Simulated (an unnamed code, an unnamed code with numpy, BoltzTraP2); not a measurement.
**SrCl2: polar coupling, polarons and model mobilities**

Wanted: Fröhlich constants, polaron energies and a first estimate of mobilities in SrCl2. The cell was relaxed beforehand at this level; its volume lies 7.4 % under that of the starting entry.

Calculated with the unnamed code; DFT LDA, scalar-relativistic, plane waves, PAW.

**1. Set-up**

The structure is cubic, space group Fm-3m (No. 225). Conventional cell: a = 6.799 Å, b = 6.799 Å, c = 6.799 Å, α = 90.00°, β = 90.00°, γ = 90.00°. Sr has 8 Cl at 2.94 Å nearest. Nearest to Cl lie 4 Sr at 2.94 Å. Farther neighbours and most contacts between anions are not listed.

**2. Tight relaxation**

The runs that follow take small differences, which need a base closer to rest than an ordinary relaxation gives.

Contents of input.yaml:

```yaml
crystal:
  lattice:
    - [0.0, 3.3994186939, 3.3994186939]
    - [3.3994186939, 0.0, 3.3994186939]
    - [3.3994186939, 3.3994186939, 0.0]
  atoms:
    - { symbol: Sr, position: [0.0, 0.0, 0.0] }
    - { symbol: Cl, position: [0.25, 0.25, 0.25] }
    - { symbol: Cl, position: [0.75, 0.75, 0.75] }
kpoints:
  mp_grid: { grid: [6, 6, 6] }
hamiltonian:
  xc: lda
scf:
  occupations: { method: fixed }
output:
  forces: true
  stress: true
  eigenvalues: true
relax:
  adjacent_minimum: "off"
  f_tol: 0.001
  max_steps: 60
  cell: { stress_tol: 0.01 }
```

Started as:

```console
dft run input.yaml --threads 2 --pin off --max-ram 5120MiB --backend cpu --events-out ev --progress --plain --runs-dir out
```

Numbers of over 12 decimals in the logs are rounded to 6 here.

Output:

```text
Engine: dft, aarch64-unknown-linux-gnu
Pseudopotentials: kind: paw
Pseudopotential: Sr, paw, valence charge 10, recommended cutoff 420 eV (normal), Sr.paw
Pseudopotential: Cl, paw, valence charge 7, recommended cutoff 420 eV (normal), Cl.paw
Functional definition: SPW92
  exchange = slater_x
  correlation = pw_c
Crystal: 3 atoms, lattice volume = 78.568 Å³
Basis set: ecut = 420 eV, 1471 PW (Γ)
[...]
F+E_penalty+E_count = -5540.09453333 eV   max|allowed force component| = 1.899e-17 eV/Å   (the final SCF, on the basis selected at the relaxed cell)
  cell:  # Å, volume = 78.6200 Å³
    - [0, 3.400173, 3.400173]
    - [3.400173, 0, 3.400173]
    - [3.400173, 3.400173, 0]
  atoms:
    - { symbol: Sr, position: [0, 0, 0] }
    - { symbol: Cl, position: [0.250000, 0.250000, 0.250000] }
    - { symbol: Cl, position: [0.75, 0.75, 0.75] }
[key lines of the parts left out:]
SCF converged after 4 iterations
Free energy (F): -5540.094533 eV
Fermi energy:    3.621742 eV
P = ⅓ Tr σ = -0.0037 GPa (-0.037 kbar)
```

Wall time 4.1 s (2 threads of Arm Neoverse N1, shared host); peak memory 0.3 GiB; 7.7 s of CPU time.

Little changed from the start: no atom moved by 0.005 Å and no cell edge by 0.1 %.

This step gave:

```yaml
free_energy: -5540.0945 eV
pressure: -0.003666 GPa
energy_per_atom: -1846.6982 eV
volume_per_atom: 26.21 Å³
vbm_k: 0, -0.5, -0.5
cbm_k: 0, -0.5, -0.5
gap_on_the_ground_state_mesh: 5.101 eV
direct_gap_on_the_ground_state_mesh: 5.101 eV
```

**3. Curvature at the band edges**

Central differences along 13 directions give the curvature at each extremum. Two step lengths are used, which the caption names.

Contents of input.yaml:

```yaml
crystal:
  lattice:
    - [0.0, 3.4001734413, 3.4001734413]
    - [3.4001734413, 0.0, 3.4001734413]
    - [3.4001734413, 3.4001734413, 0.0]
  atoms:
    - { symbol: Sr, position: [0.0, 0.0, 0.0] }
    - { symbol: Cl, position: [0.25, 0.25, 0.25] }
    - { symbol: Cl, position: [0.75, 0.75, 0.75] }
kpoints:
  mp_grid: { grid: [6, 6, 6] }
hamiltonian:
  xc: lda
scf:
  occupations: { method: gaussian, width: 0.01 }
  n_extra_bands: 9
output:
  eigenvalues: true
  eigenstates:
    kpoints:
      - [0.0, -0.5, -0.5]
      - [0.0, -0.495670765, -0.495670765]
      - [0.004329235, -0.5, -0.495670765]
      - [0.004329235, -0.495670765, -0.5]
      - [0.003061232, -0.496938768, -0.493877537]
      - [-0.003061232, -0.496938768, -0.5]
      - [0.003061232, -0.493877537, -0.496938768]
      - [-0.003061232, -0.5, -0.496938768]
      [... 151 more points cut here ...]
checkpoint:
  read: start.run
  write: ck
  compress: false
  write_wavefunctions: false
  write_every: 100000
```

Output:

```text
[...]
Crystal: 3 atoms, lattice volume = 78.620 Å³
Basis set: ecut = 420 eV, 1471 PW (Γ)
Bands: 21, of which v1, the nominal top of the filled ones, is band 12 counted from 1 (11 counted from 0)
Symmetry: 48 space group operations
[...]
k-points: 16 of 216
[...]
--- Band table (eV; the first three rows and the last of 16) ---
  k-point 0: bands = [... 8 lower, 1.1556, 3.2457, 3.2457, 3.2457, 8.7952, 9.3991, 9.3991, 12.3780, ... 5 higher]
  k-point 1: bands = [... 8 lower, 1.3848, 2.8788, 3.0673, 3.0673, 9.4340, 9.6564, 9.6564, 11.4742, ... 5 higher]
  k-point 2: bands = [... 8 lower, 1.8168, 2.2728, 2.6901, 2.6901, 10.0350, 10.0350, 10.2509, 11.6829, ... 5 higher]
  k-point 15: bands = [... 8 lower, 1.8631, 2.6644, 3.2143, 3.5385, 9.2473, 10.7031, 10.7496, 11.0323, ... 5 higher]
[key lines of the parts left out:]
SCF converged after 2 iterations
Free energy (F): -5540.094533 eV
Fermi energy:    6.172216 eV
```

The job ended after 9.9 s (2 threads; peak memory 0.36 GiB).

This step gave:

- gap: 5.101 eV
- least direct gap at the extrema: 5.101 eV

Principal masses from central differences at 0.008 and 0.03 1/Å; none where several bands meet, where no mass tensor could be fitted or where the gap at the point is too small for a parabola. Band extrema:

```csv
band,point,k1,k2,k3,valleys in the zone,degeneracy,E - E_VBM (eV),direct gap there (eV),m1 (m_e),m2 (m_e),m3 (m_e),DOS mass of one valley (m_e),conductivity mass (m_e),non-parabolicity (1/eV)
conduction,X,0,-0.5,-0.5,3,1,5.101,5.101,0.594,0.594,0.916,0.686,0.673,-
conduction,Γ,0,0,0,1,1,5.173,5.55,0.363,0.363,0.363,0.363,0.363,-
valence,X,0,-0.5,-0.5,3,1,0,5.101,0.382,3.47,3.47,1.66,0.94,-
```

The refined gap is 5.101 eV, within a few meV of the value on the ground-state mesh.

**4. Deformation potentials**

Levels of different cells share no zero. Differences between bands need none; single edges are taken against the potential at the nuclei and a deep semicore band.

This step: DFT LDA, scalar-relativistic, plane waves, PAW (unnamed code with numpy post-processing).

This step gave:

```
bulk modulus                            : 44.1 GPa
conduction volume potential             : 3.732 eV, from the deepest semicore band
valence volume potential                : 2.841 eV, from the deepest semicore band
C11                                     : 81.8 GPa
C12                                     : 25.2 GPa
C44                                     : 11.6 GPa
Ξu of the X valleys                     : -0.167 eV, Herring-Vogt Xi_u of that conduction valley
volume deformation potential of the gap : 0.891 eV, dE_gap/dlnV
pressure coefficient of the gap         : -20.2 meV/GPa
```

Central differences at +-0.005; hydro per unit volume strain; trig: xy = yz = xz; mean over a degenerate set; potential at the nuclei: smooth potential under a Gaussian of 0.2 Å, mean over atoms; neither reference gives absolute potentials. Deformation, by row:

```csv
strain,band,point,kx (Å⁻¹),ky (Å⁻¹),kz (Å⁻¹),"dE/d(strain), from the electrostatic potential at the nuclei (eV)",the same from the deepest semicore band (eV),lowest branch less the mean (eV),highest branch less the mean (eV)
hydro,conduction,X,-0.924,0,0,1.289,3.732,-,-
hydro,conduction,Γ,0,0,0,-3.492,-1.049,-,-
hydro,valence,X,-0.924,0,0,0.398,2.841,-,-
zz,conduction,X,-0.924,0,0,1.347,3.787,-,-
zz,conduction,X,0,0,-0.924,1.18,3.62,-,-
zz,conduction,Γ,0,0,0,-3.483,-1.043,-,-
zz,valence,X,-0.924,0,0,2.624,5.064,-,-
zz,valence,X,0,0,-0.924,-4.048,-1.608,-,-
trig,conduction,X,-0.924,0,0,-0.014,-0.017,-,-
trig,conduction,Γ,0,0,0,0.002,-0.001,-,-
trig,valence,X,-0.924,0,0,-0.004,-0.007,-,-
```

One per cent more volume, by uniform scaling, moves the gap of 5.10 eV by +9 meV.

**5. Linear response at Γ**

Polar scattering is set by the two dielectric constants and the longitudinal optical modes, which linear response at the zone centre gives.

This step: DFT LDA, scalar-relativistic, plane waves, PAW (unnamed code).

input.yaml, the sections that differ from step 3:

```yaml
scf:
  occupations: { method: fixed }
output:
  eigenvalues: true
phonons:
  method: dfpt
  dielectric: true
  rigid_motions: translations
# crystal, kpoints, hamiltonian: as in step 3
# checkpoint: removed
```

Output:

```text
[...]
Crystal: 3 atoms, lattice volume = 78.620 Å³
Basis set: ecut = 420 eV, 1471 PW (Γ), exchange–correlation on 72×72×72 points (8 copies of the dense FFT grid, shifted against one another)
Bands: 16, of which v1, the nominal top of the filled ones, is band 12 counted from 1 (11 counted from 0)
[... 1 set-up line as in the run before ...]
k-points: 46 of 216 (irreducible under 4 space group operations, time reversal used)
[...]
optical modes at Γ + LO–TO along q̂ = [1.0000, 0.0000, 0.0000]:
      ω (cm⁻¹)  modes    IR ((D/Å)²/amu)
[...]
optical modes at Γ + LO–TO along q̂ = [0.0000, 1.0000, 0.0000]:
      ω (cm⁻¹)  modes    IR ((D/Å)²/amu)
[...]
236.00      1             3.6438
  optical modes at Γ + LO–TO along q̂ = [0.0000, 0.0000, 1.0000]:
      ω (cm⁻¹)  modes    IR ((D/Å)²/amu)
        155.21      2             7.2876
        191.41      3             0.0000
        236.00      1             3.6438
[key lines of the parts left out:]
SCF converged after 7 iterations
Free energy (F): -5540.094534 eV
Fermi energy:    3.621744 eV
```

The job ended after 27 s (2 threads; peak memory 0.49 GiB; 53 s of CPU time).

Numbers from this step:

- VBM k: -0.5, 0, -0.5
- point group: m-3m

ε∞:

```
3.13 0.00 0.00
0.00 3.13 0.00
0.00 0.00 3.13
```

ε₀ (ions relaxed, fixed cell):

```
7.23 0.00 0.00
0.00 7.23 0.00
0.00 0.00 7.23
```

Born charge (rows field, columns displacement) (e), principal values of the symmetric part by kind of site:

```csv
atom,atoms with these values,low,middle,high,mean
Sr1,1,2.49,2.49,2.49,2.49
Cl2,2,-1.24,-1.24,-1.24,-1.24
```

In full for Sr1:

```
2.49 0.00 0.00
0.00 2.49 0.00
0.00 0.00 2.49
```

Transverse modes. Infrared lines, with heights relative to the strongest:

```csv
position (cm⁻¹),label,"IR intensity ((D/A)^2/amu), degenerate modes summed, relative"
155,T1u,100
191,T2g,0.0
```

No LO-TO term; unit eigenvectors of the mass-weighted matrix. The modes at Γ (shares of kinetic energy by element, %):

```csv
mode,frequency (cm⁻¹),symmetry,Sr %,Cl %
1,0.0,T1u,55,45
2,0.0,T1u,55,45
3,0.0,T1u,55,45
4,155.2,T1u,45,55
5,155.2,T1u,45,55
6,155.2,T1u,45,55
7,191.4,T2g,0,100
8,191.4,T2g,0,100
9,191.4,T2g,0,100
```

Displacements in mode 5 (155.2 cm⁻¹), the largest set to 1:
```
Sr1  0.00  0.58  0.81
Cl2  0.00 -0.72 -1.00
Cl3  0.00 -0.72 -1.00
```

Displacements in mode 9 (191.4 cm⁻¹), the largest set to 1:
```
Sr1  0.00  0.00  0.00
Cl2  0.00 -0.17  1.00
Cl3  0.00  0.17 -1.00
```

The ions raise the dielectric constant from 3.13 to 7.23, as means over the axes. At Γ itself the modes leave out the LO-TO term; with it the longitudinal polar modes lie above their transverse partners.

**6. Polaron and mobility models**

The masses and dielectric data now enter closed formulas: Feynman's polaron for polar coupling.

This step: DFT LDA, scalar-relativistic, plane waves, PAW (unnamed code with numpy post-processing).

Isotropic Froehlich model, one effective LO mode; binding, v, w, mass and radius near 0 K, while the mobility takes v and w at 300 K. Polarons, by row:

```csv
carrier,Froehlich alpha,alpha hw (meV),Feynman binding energy (meV),v,w,model mass v²/w² (band masses),radius (Å),Hellwarth mobility at 300 K (cm²/Vs)
electron,3.24,94.8,100,3.43,2.46,1.95,18.4,8.77
hole,5.05,148,162,4.05,2.07,3.84,8.85,2.49
```

Polar modes alone. Table of electron mobility, Hellwarth polaron by temperature:

```csv
temperature (K),"electron mobility, Hellwarth polaron (cm²/Vs)"
100,44.4
150,18.8
200,12.6
300,8.77
400,7.36
500,6.6
700,5.73
```

Polar modes alone. The hole mobility, Hellwarth polaron by temperature:

```csv
temperature (K),"hole mobility, Hellwarth polaron (cm²/Vs)"
100,12.3
150,5.02
200,3.39
300,2.49
400,2.22
500,2.09
700,1.94
```

Formulas: α = (e²/4πε₀ħ)(1/ε∞ − 1/ε₀)√(m/2ħω) with the density-of-states mass of one valley; Feynman's variational v and w at temperature (Ōsaka), with Hellwarth's mobility on the conductivity mass; acoustic rate ∝ D² kT g(E)/C; Brooks–Herring impurities; elastic rates added at each energy, and the polar term solved with its in-scattering on Rode's ladder of energies E ± ħω; hydrogenic level 13.6 eV · m/ε₀² on the conductivity mass.

The models took:

| Item | Value |
| --- | --- |
| masses from | DFT LDA, scalar-relativistic, plane waves, PAW  |
| coupling from | DFT LDA, scalar-relativistic, plane waves, PAW  |
| ε∞ | 3.128  |
| ε static | 7.231  |
| LO energy | 29.26 meV, effective (Hellwarth-Biaggio B) |
| longitudinal modulus | 68.5 GPa |
| potential reference | deepest semicore band  |
| electron DOS mass | 0.686 m_e, one valley and band |
| electron conductivity mass | 0.673 m_e |
| electron valleys or bands | 3  |
| hole DOS mass | 1.66 m_e, one valley and band |
| hole conductivity mass | 0.94 m_e |
| hole valleys or bands | 3  |

**7. What came out**

```json
{
 "electron polaron": "α = 3.24, binding 100 meV, Hellwarth mobility (polar modes) 8.77 cm²/Vs at 300 K",
 "hole polaron": "α = 5.05, binding 162 meV, Hellwarth mobility (polar modes) 2.49 cm²/Vs at 300 K"
}
```

Both carriers couple with intermediate strength, and form large polarons of raised mass. No relaxation-time mobility is given for the electron: its polar coupling is too strong for a scattering picture. No relaxation-time mobility is given for the hole: its polar coupling is too strong for a scattering picture. The continuum model cannot tell whether a carrier traps itself on a few atoms, as holes do in many halides and oxides. These are closed-form models on parabolic, isotropic bands, good for trends. They leave out intervalley, optical deformation and piezoelectric scattering, so where polar coupling is weak the mobilities can be several times too high, for holes up to ten times. The order of the valleys is fragile: by their volume potentials in LDA the Γ valley drops below the X valley at a volume change of about +1.5 %, while the starting entry lies at +8.0 %, beyond that point. Semilocal functionals usually give gaps that are too small, and light masses that are too light along with them. Spin–orbit coupling is left out, which can shift and split bands of the heavier elements.

[Launcher and loader lines and one remark on files are left out of these logs.]

[Logs are printed without paths, hosts, clocks, repeated set-up lines and the standing remarks that a program may print on its own settings, such as how far it seeks lower states.]

[Hosts, paths, dates, database ids (printed as entryN), source tags and the programs' standing remarks are cut or masked in the printed files.]
